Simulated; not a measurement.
# How Zr3Cd2 absorbs and reflects light, part 2 of 2

Aim: the dielectric function of Zr3Cd2, and the optical constants that follow from it.

DFT, PBE, plane-wave PAW, default files, scalar-relativistic, independent-particle optical response without local fields.

So far. Step 2 (Ground state and bands): There are states at the Fermi level within the smearing, so the occupations stay smeared and the carriers get a Drude term. The cell is left with a pressure of -3.1 GPa, as it stands unrelaxed at this level.

**3. Spectrum (continued)**

The Im ε has structure finer than the step of the table below, so its rows give means over 0.5 eV, whole bins alone (the curve runs from 0.3 to 20 eV). Peaks (eV: height): E ∥ y 2.55: 6.56; E ∥ z 1.90: 12.9.

Table of Im ε by photon energy; means over each step:

```tsv
photon energy (eV)	E ∥ x	E ∥ y	E ∥ z
1.0	53.0	11.9	14.3
1.5	17.5	9.33	9.58
2.0	8.94	5.46	11.6
2.5	5.02	5.93	6.81
3.0	4.78	5.28	5.32
3.5	2.49	3.67	3.39
4.0	2.17	2.61	1.72
4.5	1.92	1.68	1.59
5.0	1.45	1.34	1.87
5.5	1.06	1.57	1.79
6.0	0.850	1.25	1.09
6.5	0.672	0.657	0.724
7.0	0.429	0.543	0.609
7.5	0.323	0.544	0.479
8.0	0.285	0.556	0.402
8.5	0.401	0.660	0.409
9.0	0.671	0.692	0.418
9.5	0.640	0.663	0.418
10.0	0.545	0.790	0.554
10.5	0.407	0.787	0.537
11.0	0.359	0.776	0.550
11.5	0.322	0.607	0.478
12.0	0.245	0.457	0.377
12.5	0.210	0.511	0.371
13.0	0.213	0.586	0.423
13.5	0.205	0.507	0.383
14.0	0.175	0.371	0.283
14.5	0.169	0.319	0.295
15.0	0.148	0.295	0.283
15.5	0.176	0.273	0.287
16.0	0.174	0.236	0.277
16.5	0.161	0.216	0.303
17.0	0.177	0.259	0.298
17.5	0.177	0.270	0.325
18.0	0.193	0.265	0.329
18.5	0.173	0.312	0.295
19.0	0.161	0.249	0.300
19.5	0.137	0.227	0.251
```

The Re ε by photon energy:

```tsv
photon energy (eV)	E ∥ x	E ∥ y	E ∥ z
0.5	-105	-26.7	-21.0
1.0	-43.5	-2.21	-8.33
1.5	-32.0	-1.45	0.814
2.0	-16.1	-0.864	-2.01
2.5	-10.9	0.609	-4.19
3.0	-7.64	-0.19	-2.37
3.5	-6.21	-1.72	-3.24
4.0	-3.80	-1.66	-1.77
4.5	-3.36	-0.764	-0.550
5.0	-2.82	-0.240	-0.331
5.5	-2.05	0.264	-0.446
6.0	-1.66	-0.358	-0.853
6.5	-1.30	-0.0721	-0.240
7.0	-0.915	0.452	0.0215
7.5	-0.509	0.557	0.139
8.0	-0.192	0.763	0.373
8.5	0.150	0.888	0.588
9.0	0.196	0.771	0.646
9.5	-0.0717	0.927	0.774
10.0	0.115	0.908	0.828
10.5	0.0966	0.778	0.769
11.0	0.278	0.731	0.816
11.5	0.249	0.648	0.720
12.0	0.331	0.789	0.774
12.5	0.436	0.857	0.858
13.0	0.504	0.762	0.832
13.5	0.552	0.677	0.810
14.0	0.582	0.710	0.843
14.5	0.655	0.776	0.911
15.0	0.682	0.809	0.897
15.5	0.755	0.853	0.966
16.0	0.740	0.885	0.983
16.5	0.791	0.943	0.997
17.0	0.817	1.00	1.01
17.5	0.836	1.00	1.02
18.0	0.839	0.982	0.980
18.5	0.841	0.988	0.981
19.0	0.855	0.965	0.993
19.5	0.872	0.987	0.959
20.0	0.913	0.973	1.00
```

The loss function −Im 1/ε at q → 0 has structure finer than the step of the table below, so its rows give means over 1 eV, whole bins alone (the curve runs from 0.3 to 20 eV). Peaks (eV: height): E ∥ x 8.2: 3.29, 10.5: 2.41, 11.4: 2.09; E ∥ y 5.1: 0.791, 6.7: 1.81, 11.3: 0.805; E ∥ z 7.5: 2.01, 11.3: 0.716.

The loss function −Im 1/ε at q → 0 by energy loss; means over each step:

```tsv
energy loss (eV)	E ∥ x	E ∥ y	E ∥ z
1	0.01000	0.0732	0.0620
2	0.0230	0.159	0.0898
3	0.0519	0.181	0.148
4	0.100	0.330	0.328
5	0.152	0.673	0.531
6	0.257	0.846	0.732
7	0.464	1.27	1.60
8	2.17	0.638	1.32
9	1.47	0.563	0.686
10	1.89	0.544	0.555
11	2.03	0.701	0.622
12	1.39	0.620	0.532
13	0.710	0.602	0.464
14	0.472	0.580	0.386
15	0.314	0.390	0.305
16	0.289	0.286	0.277
17	0.248	0.241	0.275
18	0.251	0.259	0.301
19	0.210	0.263	0.282
```

Values under 1 per cm are given as 1. Absorption coefficient against photon energy:

```tsv
photon energy (eV)	E ∥ x (1/cm)	E ∥ y (1/cm)	E ∥ z (1/cm)
1.00	7.6e5	2.7e5	3.5e5
2.00	8.5e5	3.5e5	5.4e5
3.00	8.9e5	5.1e5	6.2e5
4.00	8.2e5	6.2e5	5.9e5
5.00	8.8e5	4.4e5	5.4e5
6.00	8.1e5	5.5e5	6.3e5
7.00	7.0e5	2.4e5	3.8e5
8.00	4.1e5	2.4e5	2.4e5
9.00	4.8e5	3.3e5	2.2e5
10.00	4.6e5	4.0e5	3.2e5
11.00	3.2e5	4.7e5	3.2e5
12.00	2.4e5	2.9e5	2.6e5
13.00	2.0e5	4.3e5	3.1e5
14.00	1.6e5	3.0e5	2.1e5
15.00	1.3e5	2.5e5	2.3e5
16.00	1.6e5	2.0e5	2.2e5
17.00	1.7e5	2.2e5	2.5e5
18.00	2.0e5	2.3e5	3.1e5
19.00	1.7e5	2.4e5	2.9e5
20.00	1.4e5	2.2e5	2.2e5
```

The reflectivity at normal incidence has structure finer than the step of the table below, so its rows give means over 1 eV, whole bins alone (the curve runs from 0.3 to 20 eV). Peaks (eV: height): E ∥ x 3.5: 79.7, 9.6: 21.7; E ∥ y 3.4: 44.8, 6.2: 26.4; E ∥ z 2.5: 53.9, 3.6: 55.4, 6.0: 41.5.

Table of reflectivity at normal incidence by photon energy; means over each step:

```tsv
photon energy (eV)	E ∥ x (%)	E ∥ y (%)	E ∥ z (%)
1	84.0	54.5	59.3
2	82.4	37.4	47.3
3	74.9	37.2	47.7
4	69.5	36.9	45.9
5	66.0	21.9	25.1
6	62.7	23.0	33.6
7	63.5	8.74	19.5
8	38.9	2.69	6.78
9	12.8	2.94	2.43
10	16.8	3.39	2.09
11	11.6	4.18	2.44
12	7.06	2.34	1.60
13	3.28	2.48	1.31
14	1.99	1.85	0.887
15	1.05	0.879	0.578
16	0.725	0.496	0.520
17	0.479	0.388	0.557
18	0.441	0.481	0.640
19	0.334	0.449	0.531
```

At chosen wavelengths:

```tsv
wavelength (nm)	n x	k x	R (%) x	1/α x	n y	k y	R (%) y	1/α y
1064	2.66	7.408	84.4	11 nm	2.14	2.578	48.1	33 nm
633	1.15	4.193	79.2	12 nm	1.40	1.808	38.0	28 nm
532	0.79	3.773	81.8	11 nm	1.77	1.542	29.6	27 nm
450	0.79	2.955	73.5	12 nm	1.48	1.760	36.0	20 nm
365	0.52	2.676	78.0	11 nm	1.05	1.846	44.8	16 nm
308	0.55	2.019	66.0	12 nm	0.80	1.501	41.6	16 nm
193	0.30	1.198	61.6	13 nm	0.56	0.651	21.8	24 nm
```

In reflection the computed colour is light grey: x = 0.315, y = 0.336, luminous reflectivity 54 %.

**4. Results**

```json
{
  "gap on the path": "0 eV",
  "main peak of the optical conductivity above 1 eV, first axis": "2.02 eV",
  "Drude plasma energy, first axis": "4.23 eV",
  "centre of weight of the strongest loss peak in the window, first axis": "8.23 eV"
}
```

What this shows: At this level (PBE, independent particles) Zr3Cd2 is a metal with a Drude plasma energy of 4.2 eV along x, 1.9 eV along y and 1.7 eV along z; it reflects 81 % at 550 nm for E ∥ x. Along x the bare Drude plasma energy is 4.2 eV; Re ε first rises through zero at 8.25 eV, higher, since interband strength adds to the carriers'. The strongest loss structure up to 20 eV has its centre of weight at 8.2 eV; a free-electron gas of the 46.7 electrons in the f-sum would put its plasmon at 15.4 eV. In reflection the computed colour is light grey: x = 0.315, y = 0.336, luminous reflectivity 54 %. In the base run ε includes the program's bounded estimate of what the bands above those summed add. The carriers' damping of 0.03 eV is typed, not computed; at 0.8 eV the carriers give 2 % of Im ε along the first axis; the rest comes from the sum over bands, which at low energy also holds close bands and the noise of the mesh. The Fermi-Dirac width of 0.05 eV acts as an electron temperature of 580 K in the carriers' term. Besides steps told in other documents, this task had 1 step that ran out of time; those not told in a step above aren't shown.

Measured cost of this study's runs, whether or not they are used above (PBE, Zr3Cd2, 5 atoms, k-mesh 4×4×3, cutoff 420 eV), all on 4 threads of Arm Neoverse V2, shared host:

| run | dense mesh | wall time |
| --- | --- | --- |
| SCF and bands | – | 7.2 s |
| SCF and optical response | 4×4×4 | 4.3 min |

[Logs are printed without paths, hosts, clocks, repeated set-up lines and the standing remarks that a program may print on its own settings, such as how far it seeks lower states.]

[Hosts, paths, dates, database ids (printed as entryN), source tags and the programs' standing remarks are cut or masked in the printed files.]
